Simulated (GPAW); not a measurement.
# Work function of a 8-layer slab of Cr(100) at several levels, part 2 of 2

Wanted: work functions and dipole of a 8-layer slab of Cr(100), with the cost of each level.

GPAW 26.7.0; GPAW, PAW setups; slab in vacuum, relaxation (the session's first sound run).

So far, upper work function (eV): step 2 (relaxing the atoms, PBE, GPAW) 3.71; step 3 (plane waves, PBE) 3.71; step 4 (self-consistent run: xc = "LDA") 4.03; step 5 (self-consistent run: xc = "RPBE") 3.57; step 6 (OptPBE vdW: xc = "optPBE-vdW", GPAW, PAW setups, GPAW) 3.93.

### 7. Self-consistent run: xc = "revPBE"

The same geometry under revPBE, to see how far the functional moves the levels against the vacuum.

File run.py:

```python
import json
import numpy as np
from ase import Atoms
from gpaw import GPAW, PW

slab = Atoms(
    ['Cr', 'Cr', 'Cr', 'Cr', 'Cr', 'Cr', 'Cr', 'Cr'],
    positions=[
        [1.44000, 1.44000, 8.00000],
        [0.00000, 0.00000, 9.44000],
        [1.44000, 1.44000, 10.88000],
        [0.00000, 0.00000, 12.32000],
        [1.44000, 1.44000, 13.76640],
        [0.00000, 0.00000, 15.18518],
        [1.44000, 1.44000, 16.67896],
        [0.00000, -0.00000, 18.03601]],
    cell=[[2.88, 0.0, 0.0], [0.0, 2.88, 0.0], [0.0, 0.0, 26.08]],
    pbc=[True, True, False],
    magmoms=[2.0, -2.0, 2.0, -2.0, 2.0, -2.0, 2.0, -2.0])

slab.calc = GPAW(mode=PW(400), xc='revPBE', kpts={'size': (11, 11, 1), 'gamma': True},
                 occupations={'name': 'fermi-dirac', 'width': 0.1}, nbands='160%',
                 convergence={'density': 1e-05}, maxiter=200,
                 poissonsolver={'dipolelayer': 'xy'},
                 symmetry={'tolerance': 1e-3}, txt='slab.txt')
result = {}
energy = slab.get_potential_energy()
fermi = slab.calc.get_fermi_level()
v = slab.calc.get_electrostatic_potential().mean((0, 1)) - fermi
n = slab.calc.get_pseudo_density().mean((0, 1))
L = slab.cell[2, 2]
z = np.arange(len(v)) * L / len(v)
low, high = slab.positions[:, 2].min(), slab.positions[:, 2].max()
below, above = np.interp([low - 5.8, high + 5.8], z, v)
slopes = [np.interp(x, z, np.gradient(v, z)) for x in (low - 5.8, high + 5.8)]
eps = np.array([[slab.calc.get_eigenvalues(k, s) for k in range(len(slab.calc.get_ibz_k_points()))]
                for s in range(slab.calc.get_number_of_spins())]) - fermi
top, bottom = eps[eps < 0].max(), eps[eps > 0].min()
dipole = slab.get_dipole_moment()[2]
print(f'energy {energy:.4f} eV, Fermi level {fermi:.4f} eV, dipole {dipole:.5f} e A')
print(f'potential 5.8 A off the faces, from the Fermi level: lower {below:.4f} eV, upper {above:.4f} eV')
print(f'slope of the potential there: lower {slopes[0]:.5f}, upper {slopes[1]:.5f} eV/A')
print(f'nearest levels on the mesh: {top:.4f} and {bottom:.4f} eV')
print('magnetic moment', round(slab.get_magnetic_moment(), 3))
result.update(energy=energy, fermi=fermi, dipole=dipole, below=below, above=above, slopes=slopes, edges=[top, bottom],
              z=z.tolist(), v=v.tolist(), n=n.tolist(), positions=slab.positions.tolist(),
              forces=slab.get_forces(apply_constraint=False).tolist(), moments=slab.get_magnetic_moments().tolist())
json.dump(result, open('result.json', 'w'))
```

Command:

```bash
$ OMP_NUM_THREADS=1 OPENBLAS_NUM_THREADS=1 python run.py
```

Output:

```text
energy -68.8542 eV, Fermi level 2.9500 eV, dipole 0.00051 e A
potential 5.8 A off the faces, from the Fermi level: lower 3.5750 eV, upper 3.5888 eV
slope of the potential there: lower -0.00048, upper 0.00051 eV/A
nearest levels on the mesh: -0.0008 and 0.0078 eV
magnetic moment 0.064
```

Wall time 30 min (1 thread of Arm Neoverse N1, shared host); peak memory 0.32 GiB.

This step gave:

* dipole along the normal: 5.12e-4 e·Å
* levels nearest the Fermi level on the mesh: -8.13e-4, 0.007784 eV from the Fermi level
* upper work function: 3.589 eV
* lower work function: 3.575 eV
* site moments: 2.737, -1.763, 1.461, -1.441, 1.414, -1.496, 1.712, -2.588 μB
* sum of the site moments: 0.03479 μB

The electrostatic potential energy of an electron (without an applied field's), less the Fermi level, planar mean oscillates, so the rows of the table below give means over windows of 1.46 Å about each position, cut where the curve ends. Its maxima inside the range that stand out by 2 % of the span (Å: eV): 8.8: -6.79, 10.1: -6.86, 11.6: -6.70, 13.0: -6.62, 14.5: -7.02, 16.0: -6.10, 17.3: -8.03. Its minima: 8.0: -15.1, 9.5: -15.4, 10.8: -15.4, 12.3: -15.4, 13.8: -15.5, 15.2: -15.3, 16.7: -15.6, 18.0: -15.2.

The electrostatic potential energy of an electron (without an applied field's), less the Fermi level, planar mean by z; means over each step:

```csv
z (Å),"electrostatic potential energy of an electron (without an applied field's), less the Fermi level, planar mean (eV)"
0.73,3.58
2.19,3.57
3.65,3.57
5.11,3.49
6.57,1.61
8.03,-10.1
9.49,-10.9
10.95,-10.8
12.41,-10.8
13.87,-10.9
15.33,-10.7
16.79,-11.2
18.25,-9.29
19.71,2.44
21.17,3.54
22.63,3.59
24.09,3.59
25.55,3.59
```

The upper face's work function is 3.589 eV, against 3.712 eV in the first plane-wave PBE run at this geometry.

### 8. Self-consistent run: xc = "vdW-DF2"

The same geometry under vdW-DF2, to see how far the functional moves the levels against the vacuum (the van der Waals functionals take revPBE setups).

Changes to run.py since step 7:

```diff
@@ -20,3 +20,3 @@
 
-slab.calc = GPAW(mode=PW(400), xc='revPBE', kpts={'size': (11, 11, 1), 'gamma': True},
+slab.calc = GPAW(mode=PW(400), xc='vdW-DF2', kpts={'size': (11, 11, 1), 'gamma': True},
                  occupations={'name': 'fermi-dirac', 'width': 0.1}, nbands='160%',
```

Output:

```text
energy -428.6100 eV, Fermi level 2.6519 eV, dipole -0.00066 e A
potential 5.8 A off the faces, from the Fermi level: lower 4.1181 eV, upper 4.1574 eV
slope of the potential there: lower -0.00171, upper 0.00174 eV/A
nearest levels on the mesh: -0.0369 and 0.0113 eV
magnetic moment 0.091
```

Wall time 29 min (1 thread); peak memory 0.46 GiB.

This step gave:

```
dipole along the normal                    : -6.58e-4 e·Å
levels nearest the Fermi level on the mesh : -0.03692, 0.01133 eV from the Fermi level
upper work function                        : 4.157 eV
lower work function                        : 4.118 eV
site moments                               : 2.427, -1.353, 1.050, -1.031, 1.003, -1.096, 1.299, -2.241 μB
sum of the site moments                    : 0.05861 μB
```

The upper face's work function is 4.157 eV, against 3.712 eV in the first plane-wave PBE run at this geometry.

### 9. Real-space grid: mode = "fd"

A real-space grid is a second complete basis, so it checks the plane-wave result.

Changes to run.py since step 8:

```diff
@@ -3,3 +3,3 @@
 from ase import Atoms
-from gpaw import GPAW, PW
+from gpaw import GPAW
 
@@ -20,3 +20,3 @@
 
-slab.calc = GPAW(mode=PW(400), xc='vdW-DF2', kpts={'size': (11, 11, 1), 'gamma': True},
+slab.calc = GPAW(mode='fd', h=0.18, xc='PBE', kpts={'size': (11, 11, 1), 'gamma': True},
                  occupations={'name': 'fermi-dirac', 'width': 0.1}, nbands='160%',
```

Output:

```text
energy -72.5585 eV, Fermi level -3.7013 eV, dipole -0.00076 e A
potential 5.8 A off the faces, from the Fermi level: lower 3.6930 eV, upper 3.7094 eV
slope of the potential there: lower -0.00019, upper 0.00020 eV/A
nearest levels on the mesh: -0.0130 and 0.0019 eV
magnetic moment 0.065
```

Elapsed: 4 h, on 1 thread; peak memory 1.5 GiB.

Numbers from this step:

```
dipole along the normal                    : -7.57e-4 e·Å
levels nearest the Fermi level on the mesh : -0.01298, 0.001943 eV from the Fermi level
upper work function                        : 3.709 eV
lower work function                        : 3.693 eV
site moments                               : 2.683, -1.677, 1.367, -1.344, 1.318, -1.405, 1.626, -2.531 μB
sum of the site moments                    : 0.03633 μB
```

The upper face's work function is 3.709 eV, against 3.712 eV in the first plane-wave PBE run at this geometry.

### 10. Atomic orbitals: mode = "lcao"

Atom-centred orbitals end a few angstrom from the surface, which tests how much the density's tail matters.

Changes to run.py since step 9:

```diff
@@ -20,4 +20,4 @@
 
-slab.calc = GPAW(mode='fd', h=0.18, xc='PBE', kpts={'size': (11, 11, 1), 'gamma': True},
-                 occupations={'name': 'fermi-dirac', 'width': 0.1}, nbands='160%',
+slab.calc = GPAW(mode='lcao', basis='dzp', h=0.18, xc='PBE', kpts={'size': (11, 11, 1), 'gamma': True},
+                 occupations={'name': 'fermi-dirac', 'width': 0.1}, nbands='120%',
                  convergence={'density': 1e-05}, maxiter=200,
```

Output:

```text
energy -68.8583 eV, Fermi level -3.4139 eV, dipole -0.00096 e A
potential 5.8 A off the faces, from the Fermi level: lower 3.4035 eV, upper 3.4243 eV
slope of the potential there: lower 0.00000, upper 0.00000 eV/A
nearest levels on the mesh: -0.0064 and 0.0126 eV
magnetic moment 0.077
```

Elapsed: 2.1 h, on 1 thread; peak memory 0.43 GiB.

Numbers from this step:

- dipole along the normal: -9.59e-4 e·Å
- levels nearest the Fermi level on the mesh: -0.006376, 0.01264 eV from the Fermi level
- upper work function: 3.424 eV
- lower work function: 3.403 eV
- site moments: 2.733, -1.698, 1.380, -1.361, 1.337, -1.418, 1.652, -2.579 μB
- sum of the site moments: 0.04585 μB

The upper face's work function is 3.424 eV, against 3.712 eV in the first plane-wave PBE run at this geometry.

### 11. All levels side by side

Times are for 1 thread of Arm Neoverse N1, shared host. Results by setting:

```csv
no.,run,upper work function (eV),lower work function (eV),time,memory (GiB)
1,pw,3.712,3.696,32 min,0.31
2,LDA,4.030,4.011,37 min,0.31
3,RPBE,3.575,3.562,30 min,0.32
4,optPBE vdW,3.928,3.908,40 min,0.46
5,revPBE,3.589,3.575,30 min,0.32
6,vdW DF2,4.157,4.118,29 min,0.46
7,fd,3.709,3.693,4 h,1.5
8,lcao,3.424,3.403,2.1 h,0.43
```

### 12. Side by side

Results and costs are gathered.

This step: comparison of work functions, dipole and cost (GPAW 26.7.0).

Ladder, by row:

```csv
step,code,"work function, upper (eV)","work function, lower (eV)",dipole (e Å),wall time (s),peak memory (GiB),threads
pw,GPAW,3.712,3.696,4.12e-4,1896,0.31,1
LDA,GPAW,4.03,4.011,3.05e-4,2243,0.31,1
RPBE,GPAW,3.575,3.562,5.64e-4,1816,0.32,1
optPBE-vdW,GPAW,3.928,3.908,2.41e-4,2394,0.46,1
revPBE,GPAW,3.589,3.575,5.12e-4,1791,0.32,1
vdW-DF2,GPAW,4.157,4.118,-6.58e-4,1737,0.46,1
fd,GPAW,3.709,3.693,-7.57e-4,14361,1.49,1
lcao,GPAW,3.424,3.403,-9.59e-4,7705,0.43,1
```

### 13. A changed run

One more run, with changed settings.

This step: GPAW, PAW setups; slab in vacuum (GPAW 26.7.0).

Changes to run.py since step 10:

```diff
@@ -3,3 +3,3 @@
 from ase import Atoms
-from gpaw import GPAW
+from gpaw import GPAW, PW
 
@@ -20,5 +20,5 @@
 
-slab.calc = GPAW(mode='lcao', basis='dzp', h=0.18, xc='PBE', kpts={'size': (11, 11, 1), 'gamma': True},
-                 occupations={'name': 'fermi-dirac', 'width': 0.1}, nbands='120%',
-                 convergence={'density': 1e-05}, maxiter=200,
+slab.calc = GPAW(mode=PW(400), xc='PBE', kpts={'size': (11, 11, 1), 'gamma': True},
+                 occupations={'name': 'fermi-dirac', 'width': 0.1}, nbands='160%',
+                 convergence={'density': 1e-05}, maxiter=6,
                  poissonsolver={'dipolelayer': 'xy'},
```

Output:

```text
gpaw.KohnShamConvergenceError
```

Wall time 2.7 min (1 thread); peak memory 0.31 GiB.

No converged result was reached; the numbers in the log don't describe the system.

The fault put into the input: too few SCF iterations (maxiter = 6).

### 14. Outcome

| Property | Result |
| --- | --- |
| work function, upper and lower face | 3.712 and 3.696 eV |
| dipole along the normal | 4.1e-4 e Å, near the numerical noise |

In words: With plane waves and PBE the work function is 3.71 eV on the upper face and 3.70 eV on the lower. The measured value for polycrystalline Cr, which weights the faces of low work function, is 4.5 eV (as compiled in "Anisotropic work function of elemental crystals", 2019, arxiv:1902.07811); the relaxed upper face lies 0.79 eV under it with PBE, and vdW-DF2 comes nearest (4.16 eV). Measured work functions scatter by a tenth of an eV or more between methods. Over the sound runs of the table the upper face's work function spans 3.424 (lcao) to 4.157 eV (vdW-DF2). Atomic orbitals miss the plane-wave value by -0.29 eV, since they describe the tail of the density in the vacuum poorly. The small printed dipole stands for a step of -9.0 meV from the lower to the upper face, and the probes find 16 meV; values this small are near the numerical noise of both. One magnetic start was tried; another order may lie lower. The in-plane lattice was kept as typed, which isn't the functional's own and leaves some strain; spin-orbit coupling and temperature are left out.

[Logs are printed without paths, hosts, clocks, repeated set-up lines and the standing remarks that a program may print on its own settings, such as how far it seeks lower states.]

[Hosts, paths, dates, database ids (printed as entryN), source tags and the programs' standing remarks are cut or masked in the printed files.]
